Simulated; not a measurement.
## Tc of YbP (Fm-3m) from its phonons

Aim: the phonon-mediated transition temperature of YbP (Fm-3m) at ambient pressure, over a range of μ*. The cell shown first is a relaxed one, from steps not shown here.

Main program and level: unnamed code; DFT PBEsol, scalar-relativistic, plane waves, PAW; PAW set soft_1.

### 1. The cell after earlier relaxation steps

Symmetry: Fm-3m, No. 225, cubic system. The conventional cell has a = 5.516 Å, b = 5.516 Å, c = 5.516 Å, α = 90.00°, β = 90.00°, γ = 90.00°. Nearest to Yb lie 6 P at 2.76 Å. Nearest to P lie 6 Yb at 2.76 Å. Farther neighbours are not listed.

### 2. Electron–phonon run: q 3×3×3, k 9×9×9, scattering 12×12×12

The run that gives the couplings also evaluates McMillan's and Allen and Dynes's formulas and, where asked, the Eliashberg equations, over a range of μ*.

Contents of input.yaml:

```yaml
crystal:
  lattice:
    - [0.0, 2.7582068751, 2.7582068751]
    - [2.7582068751, 0.0, 2.7582068751]
    - [2.7582068751, 2.7582068751, 0.0]
  atoms:
    - { symbol: Yb, position: [0.5, 0.5, 0.5] }
    - { symbol: P, position: [0.0, 0.0, 0.0] }
kpoints:
  mp_grid: { grid: [9, 9, 9] }
hamiltonian:
  xc: pbesol
  pseudopotentials: { kind: paw, paw: { folder: soft_1 }, xc_functional: pbe }
scf:
  occupations: { method: methfessel_paxton, width: 0.2 }
output:
  eigenvalues: true
phonons:
  method: dfpt
  qmesh: [3, 3, 3]
  temperatures: { t_max: 1000, t_step: 50 }
  qpath:
    path:
      - [[0.0, 0.0, 0.0], [0.5, 0.0, 0.5], [0.625, 0.25, 0.625]]
      - [[0.375, 0.375, 0.75], [0.0, 0.0, 0.0], [0.5, 0.5, 0.5], [0.5, 0.25, 0.75], [0.5, 0.0, 0.5]]
    npoints: 6
  electrical_resistivity:
    mesh: [12, 12, 12]
    temperatures: [20.0, 50.0, 80.0, 100.0, 150.0, 200.0, 273.0, 300.0, 400.0, 500.0, 600.0, 800.0]
  superconductivity: { mesh: [12, 12, 12] }
```

On the command line:

```
> dft run input.yaml --threads 16 --pin off --max-ram 92160MiB --backend cuda --events-out ev --progress --plain --runs-dir out --max-vram 78GiB
```

Numbers of over 12 decimals in the logs are rounded to 6 here.

What it wrote:

```text
Engine: dft, aarch64-unknown-linux-gnu
Pseudopotentials: kind: paw
Pseudopotential: Yb, paw, valence charge 24, recommended cutoff 420 eV (normal), soft_1/Yb.paw
Pseudopotential: P, paw, valence charge 5, recommended cutoff 420 eV (normal), soft_1/P.paw
Functional definition: PBEsol
  exchange = pbesol_x
  correlation = pbesol_c
[...]
Crystal: 2 atoms, lattice volume = 41.967 Å³
Basis set: ecut = 420 eV, 869 PW (Γ), exchange–correlation on 54×54×54 points (8 copies of the dense FFT grid, shifted against one another)
Bands: 19, of which v1, the nominal top of the filled ones, is band 15 counted from 1 (14 counted from 0)
Symmetry: 48 space group operations
k-points: 35 of 729
Non-local potential: Yb, projectors of the file, l = 0: 3, l = 1: 2, l = 2: 2, l = 3: 3
Non-local potential: P, projectors of the file, l = 0: 2, l = 1: 2, l = 2: 1
PAW form: soft (Blöchl's): semilocal exchange-correlation on the pseudo side does not see the compensation charge
PAW frozen core: Yb, regenerated for the run's functional, and the local potential with it (the file was generated under x = pbe(κ = 0.804, μ = 0.219515), c = pbe(β = 0.066725))
PAW frozen core: P, regenerated for the run's functional, and the local potential with it (the file was generated under x = pbe(κ = 0.804, μ = 0.219515), c = pbe(β = 0.066725))
PAW one-centre angular grid: Yb, 590 points (default); XC on 64 Gauss nodes
PAW one-centre angular grid: P, 110 points (default); XC on 64 Gauss nodes
Initial density: superposition of atomic densities (chi_scale 0.1, normalization cell)
Initial wavefunctions: pseudopotential atomic-orbital guess
[...]
Functional: x = pbesol(κ = 0.804, μ = 0.123457), c = pbesol(β = 0.046)
SCF iter   1: F=—  HF=-14420.328596 eV  |F-HF|=—  |Δ(HF+E_count)|=         —  Δρ=1.61e-1  dr2=9.70e0  ethr=3.10e-3  ⟨swp⟩=6.1  Hψ=4040  notcnv=0
preconditioner: auto → Kerker (q_TF=auto, 2.565 Å⁻¹)  [metal: Δε(μ)=0.006 eV  Ē_g=10.425 eV  σ=0.200 eV  W_gap=0.03  n_scr=14 (ndim 8)  ℏωp=29.8 eV  f_vac=0.000  D(μ)=18.75/eV (n_scr^D=530)]
SCF iter   2: F=—  HF=-14419.499908 eV  |F-HF|=—  |Δ(HF+E_count)|=   8.29e-1  S|Δr|=    0.00e0  Δρ=7.07e-2  dr2=2.10e0  ethr=3.10e-3  ⟨swp⟩=3.2  Hψ=1475  notcnv=0
[...]
SCF iter  14: F=-14419.292546 eV  HF=-14419.292546 eV  |F-HF|=1.09e-11  |Δ(HF+E_count)|=    0.00e0  S|Δr|=    0.00e0  Δρ=1.60e-7  dr2=4.29e-12  ethr=1.00e-12  ⟨swp⟩=10.8  Hψ=5447  notcnv=0
SCF 1 converged in 14 iterations: F = -14419.292546 eV  dr2 = 4.29e-12
  greatest PAW one-centre occupation: 0.997 electrons in one spin orbital (limit 2), on the Yb atom at site 0 (counted from 0), in its partial waves of l = 0
phonons: the bands overlap, so this run is a metal and interpolates without the dipole-dipole term. If the crystal is really an insulator or semiconductor, its LO-TO splitting is missing
[...]
NSCF: frozen V_eff on 35 k-points, pencils in batches of 32, up to order 76
[...]
NSCF: frozen V_eff on 35 k-points
[...]
DFPT response loops at q = (0, 0, 0) (fractional): preconditioner auto → Kerker (q_TF=auto, 2.565 Å⁻¹) (partly filled bands, converged f_vac=0.000); β = 1.00, the filter's whole step (`scf.mixing.beta` (0.50) is not read by the response loops under this deck's `scf.mixing.preconditioner`; to damp them name `kerker` or `kerker_dos`, under which they read `scf.mixing.beta`, and type it under 1.00, their step now; both keys bind the ground state too); Anderson in place of MSR1; while a model of the screening serves, it and β = 1 on shorter waves in the place of filter and β
[...]
NSCF: frozen V_eff on 35 k-points
[...]
DFPT response loops at q = (0, 0, 0.333333) (fractional): mixed as the last ones told, above
[...]
DFPT response loops at q = (0, 0.333333, 0.333333) (fractional): mixed as the last ones told, above
[...]
DFPT response loops at q = (0, 0.333333, -0.333333) (fractional): mixed as the last ones told, above
[...]
SCF iter   1: F=—  HF=-14420.328596 eV  |F-HF|=—  |Δ(HF+E_count)|=         —  Δρ=1.61e-1  dr2=9.70e0  ethr=3.10e-3  ⟨swp⟩=6.1  Hψ=4040  notcnv=0
[...]
SCF 2 converged in 14 iterations: F = -14419.292546 eV  dr2 = 4.31e-12
[...]
SCF converged after 14 iterations
[...]
mean free path at 50 K (of a tensor a third of its trace): 318 nm by what each carries, 265 by the Fermi surface alone
  Hall coefficient in a weak field at 50 K (a third of the trace): 2.437e-10 m³/C (as a tensor it moves by 1.0 % between the two finest meshes); by each state's relaxation time: 2.473e-10 m³/C; by a constant relaxation time: 2.108e-10 m³/C
  mean free path at 80 K (of a tensor a third of its trace): 94.4 nm by what each carries, 81.0 by the Fermi surface alone
  Hall coefficient in a weak field at 80 K (a third of the trace): 2.344e-10 m³/C (as a tensor it moves by 2.3 % between the two finest meshes); by each state's relaxation time: 2.337e-10 m³/C; by a constant relaxation time: 2.111e-10 m³/C
  mean free path at 100 K (of a tensor a third of its trace): 56.4 nm by what each carries, 49.2 by the Fermi surface alone
  Hall coefficient in a weak field at 100 K (a third of the trace): 2.281e-10 m³/C (as a tensor it moves by 2.6 % between the two finest meshes); by each state's relaxation time: 2.258e-10 m³/C; by a constant relaxation time: 2.115e-10 m³/C
  mean free path at 150 K (of a tensor a third of its trace): 25.5 nm by what each carries, 23.1 by the Fermi surface alone
  Hall coefficient in a weak field at 150 K (a third of the trace): 2.172e-10 m³/C (as a tensor it moves by 2.5 % between the two finest meshes); by each state's relaxation time: 2.132e-10 m³/C; by a constant relaxation time: 2.130e-10 m³/C
  mean free path at 200 K (of a tensor a third of its trace): 16.3 nm by what each carries, 15.0 by the Fermi surface alone
  Hall coefficient in a weak field at 200 K (a third of the trace): 2.129e-10 m³/C (as a tensor it moves by 2.1 % between the two finest meshes); by each state's relaxation time: 2.084e-10 m³/C; by a constant relaxation time: 2.151e-10 m³/C
  mean free path at 273 K (of a tensor a third of its trace): 10.9 nm by what each carries, 10.0 by the Fermi surface alone
  Hall coefficient in a weak field at 273 K (a third of the trace): 2.124e-10 m³/C (as a tensor it moves by 1.2 % between the two finest meshes); by each state's relaxation time: 2.078e-10 m³/C; by a constant relaxation time: 2.193e-10 m³/C
  mean free path at 300 K (of a tensor a third of its trace): 9.70 nm by what each carries, 8.98 by the Fermi surface alone
  Hall coefficient in a weak field at 300 K (a third of the trace): 2.131e-10 m³/C (as a tensor it moves by 0.7 % between the two finest meshes); by each state's relaxation time: 2.085e-10 m³/C; by a constant relaxation time: 2.211e-10 m³/C
  mean free path at 400 K (of a tensor a third of its trace): 7.04 nm by what each carries, 6.45 by the Fermi surface alone
  Hall coefficient in a weak field at 400 K (a third of the trace): 2.185e-10 m³/C (as a tensor it moves by 0.9 % between the two finest meshes); by each state's relaxation time: 2.138e-10 m³/C; by a constant relaxation time: 2.301e-10 m³/C
  mean free path at 500 K (of a tensor a third of its trace): 5.60 nm by what each carries, 5.04 by the Fermi surface alone
  Hall coefficient in a weak field at 500 K (a third of the trace): 2.273e-10 m³/C (as a tensor it moves by 2.6 % between the two finest meshes); by each state's relaxation time: 2.228e-10 m³/C; by a constant relaxation time: 2.421e-10 m³/C
  mean free path at 600 K (of a tensor a third of its trace): 4.71 nm by what each carries, 4.12 by the Fermi surface alone
  Hall coefficient in a weak field at 600 K (a third of the trace): 2.394e-10 m³/C (as a tensor it moves by 4.0 % between the two finest meshes); by each state's relaxation time: 2.352e-10 m³/C; by a constant relaxation time: 2.573e-10 m³/C
  mean free path at 800 K (of a tensor a third of its trace): 3.67 nm by what each carries, 2.99 by the Fermi surface alone
  Hall coefficient in a weak field at 800 K (a third of the trace): 2.726e-10 m³/C (as a tensor it moves by 6.1 % between the two finest meshes); by each state's relaxation time: 2.687e-10 m³/C; by a constant relaxation time: 2.946e-10 m³/C
  the resistivity times a path that all electrons share, by the Fermi surface of the deck's mesh alone (a third of the trace): 8.606e-16 Ω·m²
  not converged in the mesh (λ; λ_tr; the resistivity at 20 K by 19.50 %; the resistivity at 50 K by 18.09 %; the resistivity at 80 K by 17.74 %; the resistivity at 100 K by 17.55 %; the resistivity at 150 K by 17.41 %; the resistivity at 200 K by 17.40 %; the resistivity at 273 K by 17.44 %; the resistivity at 300 K by 17.47 %; the resistivity at 400 K by 17.61 %; the resistivity at 500 K by 17.84 %; the resistivity [...]
  vibrations of 27 cells: unjudged by the run; compare a larger repeat
  the changes of the potential over all sites missed a rigid shift's by 0.00 % (the site terms' by 0.01 %)
--- Superconductivity: potentials and phonons of a 3×3×3 supercell ---
           mesh         λ    ħω_log (meV)  μ* declared at (meV)
       12×12×12    0.1448          20.292               24.901
          6×6×6    0.1160          20.071               24.649
          3×3×3    0.1237          20.349               24.601
  λ by the species' shares of the modes' patterns: Yb 0.0564, P 0.0884
  with the Fermi level up to 33.5 meV (the hardest mode) off, states and modes as they are: density of states 1.4349 to 1.8296 /eV of one spin and cell, λ 0.1382 to 0.1473
  transition temperature on the deck's mesh (K), isotropic and anisotropic, restricted to the Fermi surface (FSR) and over the full bandwidth (FBW), and the last with the density of states resolved in a narrower window:
        μ*   McMillan   Allen–Dynes      iso. FSR      iso. FBW    aniso. FSR    aniso. FBW  narrow window
      0.08      0.000         0.000    none_found    none_found    none_found    none_found     none_found
      0.10      0.000         0.000    none_found    none_found    none_found    none_found     none_found
      0.12      0.000         0.000    none_found    none_found    none_found    none_found     none_found
      0.13      0.000         0.000    none_found    none_found    none_found    none_found     none_found
      0.14          -             -    none_found    none_found    none_found    none_found     none_found
      0.16          -             -    none_found    none_found    none_found    none_found     none_found
      0.20          -             -    none_found    none_found    none_found    none_found     none_found
  none_found: no transition down to 0.1 K
  isotope coefficients −∂ln Tc/∂ln M under μ* = 0.13, the force constants as they are, of the isotropic transitions restricted to the Fermi surface and over the full bandwidth: Yb - and -, P - and -
  not converged in the mesh (λ): between neighbouring meshes, the two finest first, λ moves by 19.93 % and 6.68 % and the anisotropic transition temperature over the full bandwidth at μ* = 0.13 by nothing (neither mesh has one) and nothing (neither mesh has one); converged means that the two finest part by at most 2.00 % and 5.00 %
  vibrations of 27 cells: unjudged by the run; compare a larger repeat
  the changes of the potential over all sites missed a rigid shift's by 0.00 % (the site terms' by 0.01 %)
```

Wall time 35 s (1 × NVIDIA GB200 with 16 threads of Arm Neoverse V2, shared host); peak memory 2.9 GiB; 5 min of CPU time.

This step gave:

```
volume per atom                                                                : 20.98 Å³/atom
metallic on mesh                                                               : yes
gap on the k-mesh                                                              : 0 eV
zero point energy                                                              : 0.06336 eV/cell
share of imaginary modes in the plain interpolation between solved wavevectors : 0
highest frequency, solved or plainly interpolated                              : 270 cm⁻¹
Debye temperature (second moment)                                              : 348 K
resistivity at 300 K                                                           : 9.587 μΩ cm
coupling constant λ                                                            : 0.1448
density of states at the Fermi level                                           : 1.608 states/eV a spin and cell
log mean phonon energy ħω_log                                                  : 20.29 meV
transport coupling constant λ_tr                                               : 0.171, 0.171, 0.171 (xx, yy, zz)
Drude plasma energy                                                            : 4.223, 4.223, 4.223 eV (xx, yy, zz)
resistivity times mean free path                                               : 8.606, 8.606, 8.606 × 10⁻¹⁶ Ω m² (xx, yy, zz)
second-moment phonon energy ħω₂                                                : 24.90 meV
coupling λ by branch                                                           : 0.0219, 0.0181, 0.0151, 0.0395, 0.0286, 0.0216 (branches by rank of frequency)
```

An empty cell: under 1 mK by a formula, or no transition down to the floor of the Eliashberg search. Transition temperatures:

```csv
μ*,McMillan Tc (K),Allen–Dynes Tc (K)
0.08,-,-
0.1,-,-
0.12,-,-
0.13,-,-
0.14,-,-
0.16,-,-
0.2,-,-
```

### 3. Resistivity: q 4×4×4, k 12×12×12, scattering 16×16×16

The next rung changes the q mesh, which sets the reach of the force constants and couplings; the k mesh of the density and its response; the scattering mesh, which samples the Fermi surface.

input.yaml, the sections that differ from step 2:

```yaml
kpoints:
  mp_grid: { grid: [12, 12, 12] }
phonons:
  method: dfpt
  qmesh: [4, 4, 4]
  temperatures: { t_max: 1000, t_step: 50 }
  qpath:
    path:
      - [[0.0, 0.0, 0.0], [0.5, 0.0, 0.5], [0.625, 0.25, 0.625]]
      - [[0.375, 0.375, 0.75], [0.0, 0.0, 0.0], [0.5, 0.5, 0.5], [0.5, 0.25, 0.75], [0.5, 0.0, 0.5]]
    npoints: 6
  electrical_resistivity:
    mesh: [16, 16, 16]
    temperatures: [20.0, 50.0, 80.0, 100.0, 150.0, 200.0, 273.0, 300.0, 400.0, 500.0, 600.0, 800.0]
  superconductivity: { mesh: [16, 16, 16] }
# crystal, hamiltonian, scf, output: as in step 2
```

What it wrote:

```text
[...]
Crystal: 2 atoms, lattice volume = 41.967 Å³
Basis set: ecut = 420 eV, 869 PW (Γ), exchange–correlation on 54×54×54 points (8 copies of the dense FFT grid, shifted against one another)
Bands: 19, of which v1, the nominal top of the filled ones, is band 15 counted from 1 (14 counted from 0)
Symmetry: 48 space group operations
k-points: 72 of 1728
[...]
SCF iter   1: F=—  HF=-14420.328850 eV  |F-HF|=—  |Δ(HF+E_count)|=         —  Δρ=1.61e-1  dr2=9.69e0  ethr=3.10e-3  ⟨swp⟩=6.2  Hψ=8202  notcnv=0
[...]
SCF iter   2: F=—  HF=-14419.503699 eV  |F-HF|=—  |Δ(HF+E_count)|=   8.25e-1  S|Δr|=    0.00e0  Δρ=7.19e-2  dr2=2.16e0  ethr=3.10e-3  ⟨swp⟩=3.3  Hψ=3044  notcnv=0
[...]
SCF iter  13: F=-14419.292516 eV  HF=-14419.292516 eV  |F-HF|=7.28e-12  |Δ(HF+E_count)|=  9.09e-12  S|Δr|=    0.00e0  Δρ=1.23e-7  dr2=4.56e-12  ethr=1.00e-12  ⟨swp⟩=11.1  Hψ=11874  notcnv=0
SCF 1 converged in 13 iterations: F = -14419.292516 eV  dr2 = 4.56e-12
[...]
NSCF: frozen V_eff on 72 k-points, pencils in batches of 32, up to order 76
[...]
NSCF: frozen V_eff on 72 k-points
[...]
SCF 2 converged in 13 iterations: F = -14419.292516 eV  dr2 = 4.59e-12
[...]
SCF converged after 13 iterations
[...]
vibrations of 64 cells: unjudged by the run; compare a larger repeat
[...]
--- Superconductivity: potentials and phonons of a 4×4×4 supercell ---
           mesh         λ    ħω_log (meV)  μ* declared at (meV)
       16×16×16    0.1501          19.871               24.736
          8×8×8    0.1144          19.088               24.106
          4×4×4    0.1154          20.724               24.857
  λ by the species' shares of the modes' patterns: Yb 0.0583, P 0.0918
[...]
0.08      0.000         0.000    none_found    none_found    none_found    none_found     none_found
      0.10      0.000         0.000    none_found    none_found    none_found    none_found     none_found
      0.12      0.000         0.000    none_found    none_found    none_found    none_found     none_found
      0.13      0.000         0.000    none_found    none_found    none_found    none_found     none_found
      0.14          -             -    none_found    none_found    none_found    none_found     none_found
      0.16          -             -    none_found    none_found    none_found    none_found     none_found
      0.20          -             -    none_found    none_found    none_found    none_found     none_found
  none_found: no transition down to 0.1 K
[...]
vibrations of 64 cells: unjudged by the run; compare a larger repeat
[...]
```

Run time: 61 s. Hardware: 1 × NVIDIA GB200 with 16 threads; peak memory 6.9 GiB; 9.4 min of CPU time.

Numbers from this step:

* zero point energy: 0.06321 eV/cell
* highest frequency, solved or plainly interpolated: 269.1 cm⁻¹
* Debye temperature (second moment): 347 K
* resistivity at 300 K: 9.545 μΩ cm
* coupling constant λ: 0.1501
* density of states at the Fermi level: 1.605 states/eV a spin and cell
* log mean phonon energy ħω_log: 19.87 meV
* transport coupling constant λ_tr: 0.1764, 0.1764, 0.1764 (xx, yy, zz)
* Drude plasma energy: 4.252, 4.252, 4.252 eV (xx, yy, zz)
* resistivity times mean free path: 8.49, 8.49, 8.49 × 10⁻¹⁶ Ω m² (xx, yy, zz)
* second-moment phonon energy ħω₂: 24.74 meV
* coupling λ by branch: 0.0233, 0.0187, 0.015, 0.0424, 0.029, 0.0217 (branches by rank of frequency)

An empty cell: under 1 mK by a formula, or no transition down to the floor of the Eliashberg search. Transition temperatures:

```csv
μ*,McMillan Tc (K),Allen–Dynes Tc (K)
0.08,-,-
0.1,-,-
0.12,-,-
0.13,-,-
0.14,-,-
0.16,-,-
0.2,-,-
```

[end of part 1 of 2]

[Logs are printed without paths, hosts, clocks, repeated set-up lines and the standing remarks that a program may print on its own settings, such as how far it seeks lower states.]

[Hosts, paths, dates, database ids (printed as entryN), source tags and the programs' standing remarks are cut or masked in the printed files.]
